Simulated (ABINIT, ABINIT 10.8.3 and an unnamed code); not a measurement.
## CaHClO (P6_3mc): one GW calculation in two programs

Aim: repeat a many-body step on CaHClO (P6_3mc) in a second program.

Main program and level: ABINIT 10.8.3 and the unnamed code; LDA and many-body steps on it, plane waves.

Most raw output is cut from this account.

## (1) Starting point

The structure is hexagonal, space group P6_3mc (No. 186). The conventional cell has a = 3.870 Å, b = 3.870 Å, c = 9.810 Å, α = 90.00°, β = 90.00°, γ = 120.00°. Nearest to Ca lie 3 O at 2.33 Å and 3 H at 2.77 Å and 4 Cl at 2.87 to 3.11 Å. H has 1 O at 0.97 Å nearest. Nearest to Cl lie 3 H at 2.67 Å and 4 Ca at 2.87 to 3.11 Å. O has 1 H at 0.97 Å and 3 Ca at 2.33 Å nearest. Farther neighbours and most contacts between anions are not listed.

The cell and positions are those that the Materials Project relaxed with its own functionals (PBE, PBE+U or r2SCAN), kept fixed.

## (2) Empty states on the mesh, 3×3×2 mesh, 443 bands

This step: ABINIT 10.8.3; DFT, LDA, plane waves, norm-conserving pseudopotentials.

The sums over transitions need many empty states on a uniform mesh; this step solves for them.

run.abi reads:

```
acell 3*1.0 Angstrom
rprim 
  3.869837503795 0.000000000001 0.000000000000
  -1.934918751899 3.351377586804 0.000000000000
  0.000000000000 0.000000000000 9.809829070000
ntypat 4
znucl 20 1 17 8
natom 8
typat 1 1 2 2 3 3 4 4
xred 
  0.333333333333 0.666666666667 0.000072350000
  0.666666666667 0.333333333333 0.500072350000
  0.000000000000 0.000000000000 0.166937970000
  0.000000000000 0.000000000000 0.666937970000
  0.333333333333 0.666666666667 0.316666000000
  0.666666666667 0.333333333333 0.816666000000
  0.000000000000 0.000000000000 0.068122680000
  0.000000000000 0.000000000000 0.568122680000
pp_dirpath "pseudos"
pseudos "Ca.upf, H.upf, Cl.upf, O.upf"
ecut 36
ngkpt 3 3 2
nshiftk 1
shiftk 0 0 0
kptopt 1
chksymbreak 0
iscf -2
irdden 1
istwfk *1
nband 443
nbdbuf 40
tolwfr 1e-09
nstep 60
prtvol 0
indata_prefix "in"
outdata_prefix "out"
tmpdata_prefix "tmp"
```

Started as:

```bash
> OMP_NUM_THREADS=1 mpirun -n 4 abinit run.abi > log
```

Numbers from this step:

- gap: 5.066 eV
- k of the valence top: 0, 0, 0
- k of the conduction bottom: 0, 0, 0
- least direct gap: 5.066 eV
- k points computed: 6
- lowest point of the top converged band, above the valence top: 112.2755 eV

On this mesh the gap is 5.066 eV.

The density comes from a self-consistent run that is not shown.

## (3) Screening, 3×3×2 mesh, 178 bands, screening to 141.5 eV

The RPA dielectric matrix is built and inverted for each q.

This step: RPA screening on LDA, plane waves, norm-conserving pseudopotentials.

Changes to run.abi since step 2:

```diff
@@ -26,10 +26,11 @@
 chksymbreak 0
-iscf -2
-irdden 1
 istwfk *1
-nband 443
-nbdbuf 40
-tolwfr 1e-09
-nstep 60
-prtvol 0
+occopt 1
+irdwfk 1
+optdriver 3
+nband 178
+ecuteps 5.2
+inclvkb 2
+awtr 1
+symchi 1
 indata_prefix "in"
```

This step gave:

| Property | Result |
| --- | --- |
| ε∞ with local fields, on this mesh, along the program's q direction | 2.953 |
| the same without local fields | 3.370 |
| plasma frequency | 22.81 eV |
| plane waves in the screening matrix | 499 |

Local fields lower ε∞ by 12 %. On a Γ-centred mesh this coarse the value itself is usually too large, while a short band sum pulls it down.

## (4) ABINIT, norm-conserving, Godby-Needs plasmon pole

The self-energy is evaluated for the states that the input lists, and the levels follow from it, in one-shot runs by the linearised quasiparticle equation.

This step: G0W0 on LDA, plane waves, norm-conserving pseudopotentials.

Changes to run.abi since step 3:

```diff
@@ -29,8 +29,15 @@
 irdwfk 1
-optdriver 3
+optdriver 4
 nband 178
+gwcalctyp 0
+ecutsigx 36
+symsigma 1
+nkptgw 1
+kptgw 
+  0.0000000000 0.0000000000 0.0000000000
+bdgw 
+  23 26
 ecuteps 5.2
-inclvkb 2
-awtr 1
-symchi 1
+irdscr 1
+ppmodel 1
 indata_prefix "in"
```

This step gave:

| Quantity | Value |
| --- | --- |
| G0W0 gap on the points computed | 7.658 eV |
| starting gap on the mesh | 5.066 eV |
| k of the valence top | 0, 0, 0 |
| k of the conduction bottom | 0, 0, 0 |
| Z at the valence top | 0.809 |
| Z at the conduction bottom | 0.859 |
| least direct G0W0 gap on the computed points | 7.658 eV |

The gap on the mesh goes from 5.07 eV to 7.66 eV, a correction of +2.59 eV.

## (5) Screening, 3×3×2 mesh, 178 bands, screening to 141.5 eV

This step: RPA screening on LDA, plane waves, norm-conserving pseudopotentials.

Changes to run.abi since step 4:

```diff
@@ -29,15 +29,14 @@
 irdwfk 1
-optdriver 4
+optdriver 3
 nband 178
-gwcalctyp 0
-ecutsigx 36
-symsigma 1
-nkptgw 1
-kptgw 
-  0.0000000000 0.0000000000 0.0000000000
-bdgw 
-  23 26
 ecuteps 5.2
-irdscr 1
-ppmodel 1
+inclvkb 2
+awtr 1
+symchi 1
+gwcalctyp 2
+nfreqre 16
+freqremax 40 eV
+nfreqim 8
+spmeth 1
+nomegasf 120
 indata_prefix "in"
```

This step gave:

```yaml
eps_infinity_with_local_fields_on_this_mesh_along_the_program_s_q_direction: 2.965
the_same_without_local_fields: 3.383
plasma_frequency: 22.81 eV
plane_waves_in_the_screening_matrix: 499
```

## (6) ABINIT, norm-conserving, contour deformation

This step: G0W0 on LDA, plane waves, norm-conserving pseudopotentials.

Changes to run.abi since step 5:

```diff
@@ -29,14 +29,14 @@
 irdwfk 1
-optdriver 3
+optdriver 4
 nband 178
+gwcalctyp 2
+ecutsigx 36
+symsigma 1
+nkptgw 1
+kptgw 
+  0.0000000000 0.0000000000 0.0000000000
+bdgw 
+  23 26
 ecuteps 5.2
-inclvkb 2
-awtr 1
-symchi 1
-gwcalctyp 2
-nfreqre 16
-freqremax 40 eV
-nfreqim 8
-spmeth 1
-nomegasf 120
+irdscr 1
 indata_prefix "in"
```

Numbers from this step:

```yaml
g0w0_gap_on_the_points_computed: 7.637 eV
starting_gap_on_the_mesh: 5.066 eV
k_of_the_valence_top: 0, 0, 0
k_of_the_conduction_bottom: 0, 0, 0
z_at_the_valence_top: 0.789
z_at_the_conduction_bottom: 0.852
least_direct_g0w0_gap_on_the_computed_points: 7.637 eV
```

Against G0W0 in ABINIT (3×3×2 mesh, 178 bands, screening to 141.5 eV, Godby-Needs plasmon pole), the gap moves by −0.021 eV.

## (7) the unnamed code, norm-conserving, Godby-Needs plasmon pole

This step: unnamed code; G0W0 on LDA, plane waves, norm-conserving pseudopotentials.

G0W0 replaces the xc potential by the self-energy, built once from these orbitals. Only a window of levels is corrected, while the sums run over the empty bands that the input names.

input.yaml reads:

```yaml
crystal:
  lattice:
    - [3.8698375038, 0.0, 0.0]
    - [-1.9349187519, 3.3513775868, 0.0]
    - [0.0, 0.0, 9.80982907]
  atoms:
    - { symbol: Ca, position: [0.3333333333, 0.6666666667, 7.235e-05] }
    - { symbol: Ca, position: [0.6666666667, 0.3333333333, 0.50007235] }
    - { symbol: H, position: [0.0, 0.0, 0.16693797] }
    - { symbol: H, position: [0.0, 0.0, 0.66693797] }
    - { symbol: Cl, position: [0.3333333333, 0.6666666667, 0.316666] }
    - { symbol: Cl, position: [0.6666666667, 0.3333333333, 0.816666] }
    - { symbol: O, position: [0.0, 0.0, 0.06812268] }
    - { symbol: O, position: [0.0, 0.0, 0.56812268] }
kpoints:
  mp_grid: { grid: [3, 3, 2] }
hamiltonian:
  xc: lda
  pseudopotentials: { kind: nc, accuracy: standard }
scf:
  occupations: { method: fixed }
gw:
  n_empty_bands: 154
  ecut_chi: 141.5
  qp_bands: [v2, c2]
  qp_kpoints: [[0.0, 0.0, 0.0]]
  screening: { model: godby_needs }
  pair_densities: pseudo
  plasmon_pole_fit_frequency: 22.8081
basis:
  ecutwfc: 979.61
```

Started as:

```bash
> dft run input.yaml --threads 4 --pin off --max-ram 18432MiB --backend cpu --events-out ev --progress --plain --runs-dir out
```

It took 35 s on 4 threads; peak memory 1.7 GiB.

Numbers from this step:

- G0W0 gap on the points computed: 7.745 eV
- starting gap on the mesh: 5.060 eV
- Z at the valence top: 0.7975
- Z at the conduction bottom: 0.8516
- k of the valence top: 0, 0, 0
- k of the conduction bottom: 0, 0, 0
- gap by the linearised equation: 7.768 eV

Against G0W0 in ABINIT (3×3×2 mesh, 178 bands, screening to 141.5 eV, Godby-Needs plasmon pole), the gap moves by +0.087 eV.

## (8) the unnamed code, PAW, contour deformation

This step: G0W0 on LDA, plane waves, PAW.

Changes to input.yaml since step 7:

```diff
@@ -18,3 +18,2 @@
   xc: lda
-  pseudopotentials: { kind: nc, accuracy: standard }
 scf:
@@ -26,6 +25,2 @@
   qp_kpoints: [[0.0, 0.0, 0.0]]
-  screening: { model: godby_needs }
-  pair_densities: pseudo
-  plasmon_pole_fit_frequency: 22.8081
-basis:
-  ecutwfc: 979.61
+  screening: { model: contour_deformation }
```

It took 18 s on 4 threads; peak memory 0.86 GiB.

Numbers from this step:

* G0W0 gap on the points computed: 7.479 eV
* starting gap on the mesh: 5.053 eV
* Z at the valence top: 0.7840
* Z at the conduction bottom: 0.8435
* k of the valence top: 0, 0, 0
* k of the conduction bottom: 0, 0, 0
* gap by the linearised equation: 7.508 eV

Against G0W0 in ABINIT (3×3×2 mesh, 178 bands, screening to 141.5 eV, contour deformation), the gap moves by −0.158 eV.

## (9) the unnamed code, norm-conserving, contour deformation

This step: G0W0 on LDA, plane waves, norm-conserving pseudopotentials.

Changes to input.yaml since step 8:

```diff
@@ -18,2 +18,3 @@
   xc: lda
+  pseudopotentials: { kind: nc, accuracy: standard }
 scf:
@@ -26 +27,4 @@
   screening: { model: contour_deformation }
+  pair_densities: pseudo
+basis:
+  ecutwfc: 979.61
```

Run time: 34 s. Hardware: 4 threads; peak memory 1.7 GiB.

Numbers from this step:

```yaml
g0w0_gap_on_the_points_computed: 7.725 eV
starting_gap_on_the_mesh: 5.060 eV
k_of_the_valence_top: 0, 0, 0
k_of_the_conduction_bottom: 0, 0, 0
gap_by_the_linearised_equation: 7.764 eV
```

Against G0W0 in ABINIT (3×3×2 mesh, 178 bands, screening to 141.5 eV, contour deformation), the gap moves by +0.088 eV.

## (10) Side by side

Times are wall times on the hardware named with each run, good to a factor of about two.

```csv
run,mesh,bands,screening cutoff (eV),DFT gap (eV),gap on the mesh (eV),direct (eV),ε∞ used,time
"ABINIT, norm-conserving, Godby-Needs plasmon pole",3×3×2,178,141.5,5.066,7.658,7.658,2.95,-
"ABINIT, norm-conserving, contour deformation",3×3×2,178,141.5,5.066,7.637,7.637,2.97,-
"unnamed code, norm-conserving, Godby-Needs plasmon pole",3×3×2,178,141.5,5.060,7.745,-,2.92,35 s
"unnamed code, PAW, contour deformation",3×3×2,178,141.5,5.053,7.479,-,2.92,18 s
"unnamed code, norm-conserving, contour deformation",3×3×2,178,141.5,5.060,7.725,-,2.92,34 s
```

## (11) Summary of results

- ABINIT, norm-conserving, Godby-Needs plasmon pole: 7.658 eV
- ABINIT, norm-conserving, contour deformation: 7.637 eV
- unnamed code, norm-conserving, Godby-Needs plasmon pole: 7.745 eV
- unnamed code, PAW, contour deformation: 7.479 eV
- unnamed code, norm-conserving, contour deformation: 7.725 eV
- known limits: not at the basis limit; coarse k mesh

In words: unnamed code, norm-conserving, Godby-Needs plasmon pole lies +0.087 eV from ABINIT, norm-conserving, Godby-Needs plasmon pole; the starts differ by −0.006 eV and the shifts by +0.093 eV. The unnamed code solves the quasiparticle equation for its root while ABINIT linearises it; linearised, the unnamed code gives 7.768 eV, +0.110 eV from ABINIT. The unnamed code, PAW, contour deformation lies −0.158 eV from ABINIT, norm-conserving, contour deformation; the starts differ by −0.012 eV and the shifts by −0.146 eV. The unnamed code solves the quasiparticle equation for its root while ABINIT linearises it; linearised, the unnamed code gives 7.508 eV, −0.129 eV from ABINIT. The unnamed code, norm-conserving, contour deformation lies +0.088 eV from ABINIT, norm-conserving, contour deformation; the starts differ by −0.006 eV and the shifts by +0.095 eV. The unnamed code solves the quasiparticle equation for its root while ABINIT linearises it; linearised, the unnamed code gives 7.764 eV, +0.127 eV from ABINIT. Rows with PAW differ in potentials and in the treatment of core-valence exchange; only pairs with norm-conserving files and the same frequency model test the programs themselves. The unnamed code builds its density on the GW mesh itself and its time holds the whole chain; ABINIT read a density from a denser mesh. Bands and cutoff are finite, so the gap is not at the basis limit. The miss can reach some tenths of an eV and take either sign; the mesh is an error of its own. In the G0W0 runs levels were corrected at 1 k point alone, so a gap called «on the mesh» is the least over those, and an edge elsewhere would be missed. The 3×3×2 mesh is coarse for this cell (its supercell is 12 Å along the shortest edge). The RPA ε∞ on it, from the LDA start, is 2.79 and 2.98; such meshes misread the long-range screening, most where the gap is narrow.

[Paths, hosts, dates, memory and timing lines, banners, echoed tables and standing remarks are left out of the program output.]

[Logs are printed without paths, hosts, clocks, repeated set-up lines and the standing remarks that a program may print on its own settings, such as how far it seeks lower states.]

[Runs of the session that timed out or met a known fault of the program may be left out.]

[Hosts, paths, dates, database ids (printed as entryN), source tags and the programs' standing remarks are cut or masked in the printed files.]

[G0W0 gaps are taken among the corrected bands and points alone; a level outside them can change the order at an edge.]

[Where the unnamed code stands beside ABINIT at settings called matched, ABINIT's density can come from a denser mesh and the files from another edition; pairs whose starting gaps differed by over 0.03 eV were left out, so agreement reads better than it is.]
